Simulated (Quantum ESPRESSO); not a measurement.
# Band extrema and thermoelectric coefficients of InP, part 4 of 5

Wanted: the gap, valleys, effective masses and constant-relaxation-time transport of InP.

Quantum ESPRESSO 7.5; DFT LDA, scalar-relativistic, plane waves, GBRV ultrasoft pseudopotentials.

So far, gap on the ground-state mesh (eV): step 2 (a first look on a coarse mesh) 0.453; step 3 (ground state) 0.457.

The database entry behind the starting cell differs from later determinations by our own check (0.1 to 0.3 % short, probably kX units), so it need not match the best structure at ambient conditions.

### Step 6. Curvature at the band edges

Central differences along 13 directions give the curvature at each extremum. Two step lengths are used, which the caption names.

bands.in reads:

```
&control
  verbosity = 'high'
   calculation = 'bands'
   prefix = 'x'
   outdir = './tmp'
   pseudo_dir = './pseudo'
/
&system
  nbnd = 17
   ibrav = 0
   nat = 2
   ntyp = 2
   ecutwfc = 40.0
   ecutrho = 240.0
   occupations = 'fixed'
/
&electrons
  diago_full_acc = .true.
  diago_thr_init = 1.0d-9
   conv_thr = 1.0d-12
   mixing_beta = 0.7
   electron_maxstep = 100
/
ATOMIC_SPECIES
 In    114.8180  In.upf
 P      30.9738  P.upf
CELL_PARAMETERS angstrom
     0.000000000    2.930500000    2.930500000
     2.930500000    0.000000000    2.930500000
     2.930500000    2.930500000    0.000000000
ATOMIC_POSITIONS crystal
 In     0.000000000   0.000000000   0.000000000
 P      0.250000000   0.250000000   0.250000000
K_POINTS crystal
 159
   0.000000000  0.000000000  0.000000000 1
   0.000000000  0.003731228  0.003731228 1
   0.003731228  0.000000000  0.003731228 1
   0.003731228  0.003731228  0.000000000 1
   0.002638377  0.002638377  0.005276754 1
  -0.002638377  0.002638377  0.000000000 1
   0.002638377  0.005276754  0.002638377 1
  -0.002638377  0.000000000  0.002638377 1
      [... 151 more points cut here ...]
```

On the command line:

```
$ OMP_NUM_THREADS=1 mpirun -n 4 pw.x -nk 4 -in bands.in > bands.out
```

What it wrote:

```text
[banner, memory and clock lines left out]
Program PWSCF v.7.5

     Atomic positions and unit cell read from directory:
     ./tmp/x.save/

     Message from routine setup:
     using ibrav=0 with symmetry is DISCOURAGED, use correct ibrav instead

     G-vector sticks info

     bravais-lattice index     =            0
     lattice parameter (alat)  =       7.8317  a.u.
     unit-cell volume          =     339.6658 (a.u.)^3
     number of atoms/cell      =            2
     number of atomic types    =            2
     number of electrons       =        18.00
     number of Kohn-Sham states=           17
     kinetic-energy cutoff     =      40.0000  Ry
     charge density cutoff     =     240.0000  Ry
     Exchange-correlation=  SLA  PZ   NOGX NOGC
                           (   1   1   0   0   0   0   0)

     celldm(1)=   7.831692  celldm(2)=   0.000000  celldm(3)=   0.000000
     celldm(4)=   0.000000  celldm(5)=   0.000000  celldm(6)=   0.000000

     crystal axes: (cart. coord. in units of alat)
               a(1) = (   0.000000   0.707107   0.707107 )
               a(2) = (   0.707107   0.000000   0.707107 )
               a(3) = (   0.707107   0.707107   0.000000 )

     reciprocal axes: (cart. coord. in units 2 pi/alat)
               b(1) = ( -0.707107  0.707107  0.707107 )
               b(2) = (  0.707107 -0.707107  0.707107 )
               b(3) = (  0.707107  0.707107 -0.707107 )

     PseudoPot. # 1 for In read from file:
     ./pseudo/In.upf
     Pseudo is Ultrasoft + core correction, Zval = 13.0
     Using radial grid of  889 points,  6 beta functions with:
                l(1) =   0
                l(2) =   0
                l(3) =   1
                l(4) =   1
                l(5) =   2
                l(6) =   2
     Q(r) pseudized with  6 coefficients,  rinner =    1.400   1.400   1.400
                                                       1.400   1.400

     PseudoPot. # 2 for P  read from file:
     ./pseudo/P.upf
     Pseudo is Ultrasoft + core correction, Zval =  5.0
     Using radial grid of  903 points,  6 beta functions with:
                l(1) =   0
                l(2) =   0
                l(3) =   1
                l(4) =   1
                l(5) =   2
                l(6) =   2
     Q(r) pseudized with  8 coefficients,  rinner =    1.300   1.300   1.300
                                                       1.300   1.300

     atomic species   valence    mass     pseudopotential
     In               13.00   114.81800     In( 1.00)
     P                 5.00    30.97380     P ( 1.00)

     24 Sym. Ops. (no inversion) found

   Cartesian axes

     site n.     atom                  positions (alat units)
         1        In     tau(   1) = (   0.0000000   0.0000000   0.0000000  )
         2        P      tau(   2) = (   0.3535534   0.3535534   0.3535534  )

   Crystallographic axes

     site n.     atom                  positions (cryst. coord.)
         1        In     tau(   1) = (  0.0000000  0.0000000  0.0000000  )
         2        P      tau(   2) = (  0.2500000  0.2500000  0.2500000  )

     number of k points=   159
                       cart. coord. in units 2pi/alat
        k(    1) = (   0.0000000   0.0000000   0.0000000), wk =   0.0125786
        k(    2) = (   0.0052768  -0.0000000   0.0000000), wk =   0.0125786
        k(    3) = (  -0.0000000   0.0052768   0.0000000), wk =   0.0125786
        k(    4) = (   0.0000000  -0.0000000   0.0052768), wk =   0.0125786
        k(    5) = (   0.0037312   0.0037312   0.0000000), wk =   0.0125786
        k(    6) = (   0.0037312  -0.0037312   0.0000000), wk =   0.0125786
        [...]

                       cryst. coord.
        k(    1) = (   0.0000000   0.0000000   0.0000000), wk =   0.0125786
        k(    2) = (  -0.0000000   0.0037312   0.0037312), wk =   0.0125786
        k(    3) = (   0.0037312  -0.0000000   0.0037312), wk =   0.0125786
        k(    4) = (   0.0037312   0.0037312  -0.0000000), wk =   0.0125786
        k(    5) = (   0.0026384   0.0026384   0.0052768), wk =   0.0125786
        k(    6) = (  -0.0026384   0.0026384  -0.0000000), wk =   0.0125786
        [...]

     Dense  grid:    21331 G-vectors     FFT dimensions: (  40,  40,  40)

     Smooth grid:    11575 G-vectors     FFT dimensions: (  32,  32,  32)

     Dynamical RAM for                 wfc:       0.38 MB

     Dynamical RAM for     wfc (w. buffer):       0.38 MB

     Dynamical RAM for           str. fact:       0.65 MB

     Dynamical RAM for           local pot:       0.00 MB

     Dynamical RAM for          nlocal pot:       0.80 MB

     Dynamical RAM for                qrad:       2.49 MB

     Dynamical RAM for          rho,v,vnew:       2.44 MB

     Dynamical RAM for           G-vectors:       1.31 MB

     Dynamical RAM for          h,s,v(r/c):       0.05 MB

     Dynamical RAM for          <psi|beta>:       0.01 MB

     Dynamical RAM for                 psi:       0.75 MB

     Dynamical RAM for                hpsi:       0.75 MB

     Dynamical RAM for                spsi:       0.75 MB

     Dynamical RAM for      wfcinit/wfcrot:       0.76 MB

     Dynamical RAM for           addusdens:      15.46 MB

     The potential is recalculated from file :
     ./tmp/x.save/charge-density

     Starting wfcs are   13 randomized atomic wfcs +    4 random wfcs

     Band Structure Calculation
     Davidson diagonalization with overlap

     Computing kpt #:     1  of    40 on this pool

     Computing kpt #:     2  of    40 on this pool

     Computing kpt #:     3  of    40 on this pool

     Computing kpt #:     4  of    40 on this pool

     Computing kpt #:     5  of    40 on this pool

     Computing kpt #:     6  of    40 on this pool

     Computing kpt #:     7  of    40 on this pool

     Computing kpt #:     8  of    40 on this pool

     Computing kpt #:     9  of    40 on this pool

     Computing kpt #:    10  of    40 on this pool
     c_bands:  1 eigenvalues not converged

     Computing kpt #:    11  of    40 on this pool

     Computing kpt #:    12  of    40 on this pool

     Computing kpt #:    13  of    40 on this pool

     Computing kpt #:    14  of    40 on this pool

     Computing kpt #:    15  of    40 on this pool

     Computing kpt #:    16  of    40 on this pool

[...]
Computing kpt #:    33  of    40 on this pool

     Computing kpt #:    34  of    40 on this pool

     Computing kpt #:    35  of    40 on this pool

     Computing kpt #:    36  of    40 on this pool
     c_bands:  1 eigenvalues not converged

     Computing kpt #:    37  of    40 on this pool

     Computing kpt #:    38  of    40 on this pool

     Computing kpt #:    39  of    40 on this pool

     Computing kpt #:    40  of    40 on this pool

     ethr =  1.00E-09,  avg # of iterations = 64.4

     End of band structure calculation

          k = 0.0000 0.0000 0.0000 (  1459 PWs)   bands (ev):

    -7.4230  -7.4230  -7.4230  -7.2682  -7.2682  -4.8396   6.7342   6.7342
     6.7342   7.1916  10.6765  10.6765  10.6765  14.9682  16.1618  16.1618
    17.7276

          k = 0.0053-0.0000 0.0000 (  1459 PWs)   bands (ev):

    -7.4230  -7.4230  -7.4230  -7.2683  -7.2682  -4.8393   6.7276   6.7337
     6.7337   7.1981  10.6757  10.6773  10.6773  14.9694  16.1584  16.1619
    17.7281

          k =-0.0000 0.0053 0.0000 (  1459 PWs)   bands (ev):

    -7.4230  -7.4230  -7.4230  -7.2683  -7.2682  -4.8393   6.7276   6.7337
     6.7337   7.1981  10.6757  10.6773  10.6773  14.9694  16.1584  16.1619
    17.7281

          k = 0.0000-0.0000 0.0053 (  1459 PWs)   bands (ev):

    -7.4230  -7.4230  -7.4230  -7.2683  -7.2682  -4.8393   6.7276   6.7337
     6.7337   7.1981  10.6757  10.6773  10.6773  14.9694  16.1584  16.1619
    17.7281

     [... levels at further points cut ...]
          k = 0.0114-0.0114-0.0114 (  1459 PWs)   bands (ev):

    -7.4234  -7.4229  -7.4229  -7.2682  -7.2682  -4.8365   6.6463   6.7306
     6.7306   7.2700  10.6762  10.6819  10.6819  14.9859  16.1395  16.1395
    17.7091

     XML data file, pseudopotentials, collected wavefunctions
```

The job ended after 13 s (4 MPI ranks of Arm Neoverse V2, shared host; peak memory 0.08 GiB; 53 s of CPU time).

This step gave:

```yaml
gap: 0.4573 eV
least_direct_gap_at_the_extrema: 0.4573 eV
```

Principal masses from central differences at 0.008 and 0.03 1/Å; none where several bands meet, where no mass tensor could be fitted or where the gap at the point is too small for a parabola; 0.04 and 0.08 1/Å away from Γ, extrapolated to zero step, since the plane-wave count jumps with k. Band extrema:

| band | point | k1 | k2 | k3 | valleys in the zone | degeneracy | E - E_VBM (eV) | direct gap there (eV) | m1 (m_e) | m2 (m_e) | m3 (m_e) | DOS mass of one valley (m_e) | conductivity mass (m_e) | non-parabolicity (1/eV) |
| --- | --- | --- | --- | --- | --- | --- | --- | --- | --- | --- | --- | --- | --- | --- |
| conduction | Γ | 0 | 0 | 0 | 1 | 1 | 0.4573 | 0.4573 | 0.0371 | 0.0371 | 0.0371 | 0.0371 | 0.0371 | 2.2 |
| conduction | L | 0 | 0 | 0.5 | 4 | 1 | 1.293 | 2.292 | 0.132 | 0.132 | 2.16 | 0.336 | 0.193 | - |
| valence | Γ | 0 | 0 | 0 | 1 | 3 | 0 | 0.4573 | - | - | - | - | - | - |

Cartesian directions of the cell. Directional masses, by row:

| band | point | branch from the edge | offset from the edge (eV) | m along 100 (m_e) | m along 010 (m_e) | m along 001 (m_e) | m along 110 (m_e) | m along 101 (m_e) | m along 011 (m_e) | m along 111 (m_e) |
| --- | --- | --- | --- | --- | --- | --- | --- | --- | --- | --- |
| conduction | Γ | 1 | 0 | 0.0371 | 0.0371 | 0.0371 | 0.0371 | 0.0371 | 0.0371 | 0.0371 |
| conduction | L | 1 | 0 | 0.193 | 0.193 | 0.193 | 0.354 | 0.133 | 0.133 | 0.148 |
| valence | Γ | 1 | 0 | 0.418 | 0.418 | 0.418 | 2.49 | 2.49 | 2.49 | 0.941 |
| valence | Γ | 2 | 0 | 0.418 | 0.418 | 0.418 | 0.418 | 0.418 | 0.418 | 0.941 |
| valence | Γ | 3 | 0 | 0.0369 | 0.0369 | 0.0369 | 0.0344 | 0.0344 | 0.0344 | 0.0337 |

The band alignment (eV, zero at the valence-band maximum):

```
              energy (eV)
conduction Γ         0.46
conduction L         1.29
   valence Γ         0.00
   valence Γ         0.00
   valence Γ         0.00
```

The refined gap is 0.457 eV, within a few meV of the value on the ground-state mesh. The valence top is threefold here, which spin–orbit coupling would split.

[end of part 4 of 5]

[Launcher and loader lines and one remark on files are left out of these logs.]

[Logs are printed without paths, hosts, clocks, repeated set-up lines and the standing remarks that a program may print on its own settings, such as how far it seeks lower states.]

[Hosts, paths, dates, database ids (printed as entryN), source tags and the programs' standing remarks are cut or masked in the printed files.]
